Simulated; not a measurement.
# PbSe: band edges, effective masses and transport

Wanted: the gap, valleys, effective masses and constant-relaxation-time transport of PbSe.

Program: an electronic-structure code. Level of theory: DFT r2SCAN, scalar-relativistic, plane waves, PAW; PAW set soft_1. Results are calculated unless marked as measured.

Experimental background.

“Multiple valence bands convergence and strong phonon scattering lead to high thermoelectric performance in p-type PbSe” (2022, pmc:9296461) reports for PbSe, cubic rock salt, by infrared diffuse reflectance (undoped, melt-grown polycrystalline PbSe, 300 K): band gap (optical gap from Kubelka-Munk analysis) about 0.24 eV [optical gap from Kubelka-Munk diffuse reflectance of a polycrystalline sample …].

Most raw output is cut from this account.

## Step 1: The structure

Symmetry: Fm-3m, No. 225, cubic system. Conventional cell: a = 6.124 Å, b = 6.124 Å, c = 6.124 Å, α = 90.00°, β = 90.00°, γ = 90.00°. Nearest to Se lie 6 Pb at 3.06 Å. Pb has 6 Se at 3.06 Å nearest. Farther neighbours and most contacts between anions are not listed.

Coordinates:

```cif
data_structure
_symmetry_space_group_name_H-M 'P 1'
_symmetry_Int_Tables_number 1
_cell_length_a 4.3303
_cell_length_b 4.3303
_cell_length_c 4.3303
_cell_angle_alpha 60.000
_cell_angle_beta 60.000
_cell_angle_gamma 60.000
_cell_volume 57.42
loop_
_atom_site_label
_atom_site_type_symbol
_atom_site_fract_x
_atom_site_fract_y
_atom_site_fract_z
_atom_site_occupancy
Se1 Se 0.00000 0.00000 0.00000 1
Pb2 Pb 0.50000 0.50000 0.50000 1
```

## Step 2: A first look on a coarse mesh

A cheap first run: it tells metal from semiconductor and sets the mesh and the occupations of what follows.

Input file input.yaml:

```yaml
crystal:
  lattice:
    - [0.0, 3.062, 3.062]
    - [3.062, 0.0, 3.062]
    - [3.062, 3.062, 0.0]
  atoms:
    - { symbol: Se, position: [0.0, 0.0, 0.0] }
    - { symbol: Pb, position: [0.5, 0.5, 0.5] }
kpoints:
  mp_grid: { grid: [6, 6, 6] }
hamiltonian:
  xc: r2scan
  pseudopotentials: { kind: paw, paw: { folder: soft_1 } }
scf:
  occupations: { method: gaussian, width: 0.1 }
output:
  forces: true
  stress: true
  eigenvalues: true
```

Launch:

```console
$ dft run input.yaml --threads 4 --pin off --max-ram 9216MiB --backend cpu --events-out ev --progress --plain --runs-dir out
```

Elapsed: 3.2 s, on 4 threads of Intel Xeon at 2.50GHz (Skylake/Cascade Lake), shared host; peak memory 0.49 GiB; 8.6 s of CPU time.

Numbers from this step:

```
free energy                         : -17402.3998 eV
pressure                            : 1.395 GPa
energy per atom                     : -8701.1999 eV
volume per atom                     : 28.71 Å³/atom
VBM k                               : 0, 0, -0.5
CBM k                               : 0, 0, -0.5
gap on the ground-state mesh        : 0.5862 eV
direct gap on the ground-state mesh : 0.5862 eV
```

The cell starts compressed (1.4 GPa), and the mesh shows a gap of 0.59 eV.

## Step 3: Relaxation

Gaps and masses hang on the geometry, which is therefore relaxed at this level first.

input.yaml, the sections that differ from step 2:

```yaml
kpoints:
  mp_grid: { grid: [8, 8, 8] }
scf:
  occupations: { method: gaussian, width: 0.02 }
relax:
  adjacent_minimum: "off"
  f_tol: 0.005
  max_steps: 80
  cell: { stress_tol: 0.05 }
# crystal, hamiltonian, output: as in step 2
```

Wall time 16 s (4 threads); peak memory 0.54 GiB.

Step by step:

```
step  energy less that of the first step (eV)  largest force component (eV/Å)  pressure (GPa)  volume (Å³)
   1                                   0.0000                          0.0000            1.42        57.42
   2                                  -0.0046                          0.0000           -0.70        59.76
   3                                  -0.0065                          0.0000           -0.03        58.97
  4*                                  -0.0066                          0.0000           -0.03        58.97
```

Relaxation steps marked * repeat the geometry before them on a plane-wave basis chosen anew for their cell, so energy and pressure can jump there.

The run keeps the 48 symmetry operations that it works with, so distortions that break them were not tested.

```
conventional cell, symmetrised  before  after  change
                         a (Å)   6.124  6.179  +0.9 %
                         b (Å)   6.124  6.179  +0.9 %
                         c (Å)   6.124  6.179  +0.9 %
              volume (Å³/atom)   28.71  29.48  +2.7 %
```

The relaxed structure:

```xyz
2
Lattice="0.0000 3.0893 3.0893 3.0893 0.0000 3.0893 3.0893 3.0893 0.0000" Properties=species:S:1:pos:R:3 pbc="T T T"
Se    0.0000    0.0000    0.0000
Pb    3.0893    3.0893    3.0893
```

This step gave:

```
free energy                         : -17402.4044 eV
pressure                            : -0.03037 GPa
energy per atom                     : -8701.2022 eV
volume per atom                     : 29.48 Å³/atom
gap on the ground-state mesh        : 0.6742 eV
direct gap on the ground-state mesh : 0.6742 eV
```

The relaxation ends with a pressure of -0.03 GPa.

## Step 4: Tight relaxation

The runs that follow take small differences, which need a base closer to rest than an ordinary relaxation gives.

input.yaml, the sections that differ from step 3:

```yaml
crystal:
  lattice:
    - [0.0, 3.0893100056, 3.0893100056]
    - [3.0893100056, 0.0, 3.0893100056]
    - [3.0893100056, 3.0893100056, 0.0]
  atoms:
    - { symbol: Se, position: [0.0, 0.0, 0.0] }
    - { symbol: Pb, position: [0.5, 0.5, 0.5] }
scf:
  occupations: { method: fixed }
relax:
  adjacent_minimum: "off"
  f_tol: 0.001
  max_steps: 60
  cell: { stress_tol: 0.01 }
# kpoints, hamiltonian, output: as in step 3
```

Run time: 14 s. Hardware: 4 threads; peak memory 0.55 GiB.

Little changed from the start: no atom moved by 0.005 Å and no cell edge by 0.1 %.

This step gave:

```
pressure                            : -1.27e-5 GPa
volume per atom                     : 29.47 Å³/atom
gap on the ground-state mesh        : 0.6723 eV
direct gap on the ground-state mesh : 0.6723 eV
```

## Step 5: Bands over the whole zone

Transport needs the bands over the whole zone. They are solved at fixed density on 16×16×16 points, with empty bands.

Input file input.yaml:

```yaml
crystal:
  lattice:
    - [0.0, 3.0887023307, 3.0887023307]
    - [3.0887023307, 0.0, 3.0887023307]
    - [3.0887023307, 3.0887023307, 0.0]
  atoms:
    - { symbol: Se, position: [0.0, 0.0, 0.0] }
    - { symbol: Pb, position: [0.5, 0.5, 0.5] }
kpoints:
  mp_grid: { grid: [8, 8, 8] }
  band_path:
    path:
      - [[0.0, 0.0, 0.0], [0.5, 0.0, 0.5], [0.625, 0.25, 0.625]]
      - [[0.375, 0.375, 0.75], [0.0, 0.0, 0.0], [0.5, 0.5, 0.5], [0.5, 0.25, 0.75], [0.5, 0.0, 0.5]]
    npoints: 8
hamiltonian:
  xc: r2scan
  pseudopotentials: { kind: paw, paw: { folder: soft_1 } }
scf:
  occupations: { method: gaussian, width: 0.01 }
  n_extra_bands: 8
output:
  eigenvalues: true
  boltztrap: { nscf_kmesh: [16, 16, 16] }
checkpoint:
  read: start.run
  write: ck
  compress: false
  write_wavefunctions: false
  write_every: 100000
```

Elapsed: 9.6 s, on 4 threads; peak memory 0.51 GiB; 33 s of CPU time.

The electronic bands at the labelled points (eV, zero at the Fermi level of the run; v1 is the highest filled band, c1 the lowest empty one):

```
    point     v3     v2     v1    c1    c2    c3    c4
        Γ  -2.21  -2.21  -2.21  4.67  4.67  4.67  6.70
  halfway  -2.92  -2.92  -1.92  2.34  4.69  4.73  4.73
        X  -5.23  -3.53  -3.53  3.82  5.57  5.57  6.04
  halfway  -5.13  -3.40  -3.28  3.94  5.05  5.34  5.87
        U  -4.83  -3.03  -2.67  3.37  3.95  5.43  5.94
jump to K  -4.83  -3.03  -2.67  3.37  3.95  5.43  5.94
  halfway  -3.19  -1.73  -0.77  1.27  2.13  4.21  7.23
        Γ  -2.21  -2.21  -2.21  4.67  4.67  4.67  6.70
  halfway  -2.05  -2.05  -1.34  2.13  2.88  2.88  6.68
        L  -1.82  -1.82  -0.34  0.34  1.66  1.66  8.73
  halfway  -3.52  -3.15  -1.16  1.39  3.38  4.04  7.75
        W  -4.49  -4.49  -1.14  1.88  4.97  4.97  7.82
  halfway  -5.03  -3.85  -2.54  3.78  4.20  5.71  6.14
        X  -5.23  -3.53  -3.53  3.82  5.57  5.57  6.04
```

On this path the gap is direct, 0.67 eV, with the valence top at L and the conduction bottom at L.

## Step 6: Effective masses

Central differences along 13 directions give the curvature at each extremum. Two step lengths are used, which the caption names.

input.yaml, the sections that differ from step 5:

```yaml
kpoints:
  mp_grid: { grid: [8, 8, 8] }
output:
  eigenvalues: true
  eigenstates:
    kpoints:
      - [0.0, 0.0, -0.5]
      - [0.0, 0.003932658, -0.496067342]
      - [0.003932658, 0.0, -0.496067342]
      - [0.003932658, 0.003932658, -0.5]
      - [0.002780809, 0.002780809, -0.494438382]
      - [-0.002780809, 0.002780809, -0.5]
      - [0.002780809, 0.005561618, -0.497219191]
      - [-0.002780809, 0.0, -0.497219191]
      [... 98 more points cut here ...]
# crystal, hamiltonian, scf, checkpoint: as in step 5
```

It took 7.1 s on 4 threads; peak memory 0.49 GiB.

This step gave:

| Item | Value |
| --- | --- |
| gap | 0.6723 eV |
| least direct gap at the extrema | 0.6723 eV |

Principal masses from central differences at 0.008 and 0.03 1/Å; none where several bands meet, where no mass tensor could be fitted or where the gap at the point is too small for a parabola. Band extrema:

```
      band  point  k1  k2    k3  valleys in the zone  degeneracy  E - E_VBM (eV)  direct gap there (eV)  m1 (m_e)  m2 (m_e)  m3 (m_e)  DOS mass of one valley (m_e)  conductivity mass (m_e)  non-parabolicity (1/eV)
conduction      L   0   0  -0.5                    4           1          0.6723                 0.6723     0.135     0.135     0.192                         0.152                     0.15                        -
   valence      L   0   0  -0.5                    4           1               0                 0.6723     0.111     0.111     0.248                         0.145                    0.136                      1.2
```

Cartesian directions of the cell. Directional masses, by row:

```
      band  point  branch from the edge  offset from the edge (eV)  m along 100 (m_e)  m along 010 (m_e)  m along 001 (m_e)  m along 110 (m_e)  m along 101 (m_e)  m along 011 (m_e)  m along 111 (m_e)
conduction      L                     1                          0               0.15               0.15               0.15              0.169              0.135              0.135               0.14
   valence      L                     1                          0              0.136              0.136              0.136              0.175              0.111              0.111              0.118
```

Band alignment, in eV, zero at the valence-band maximum:

```
              energy (eV)
conduction L         0.67
   valence L         0.00
```

The refined gap is 0.672 eV, within a few meV of the value on the ground-state mesh. Spin–orbit coupling is left out, and with these heavy atoms it can move the edges and change the masses.

[end of part 1 of 2]

[Launcher and loader lines and one remark on files are left out of these logs.]

[Logs are printed without paths, hosts, clocks, repeated set-up lines and the standing remarks that a program may print on its own settings, such as how far it seeks lower states.]

[Hosts, paths, dates, database ids (printed as entryN), source tags and the programs' standing remarks are cut or masked in the printed files.]
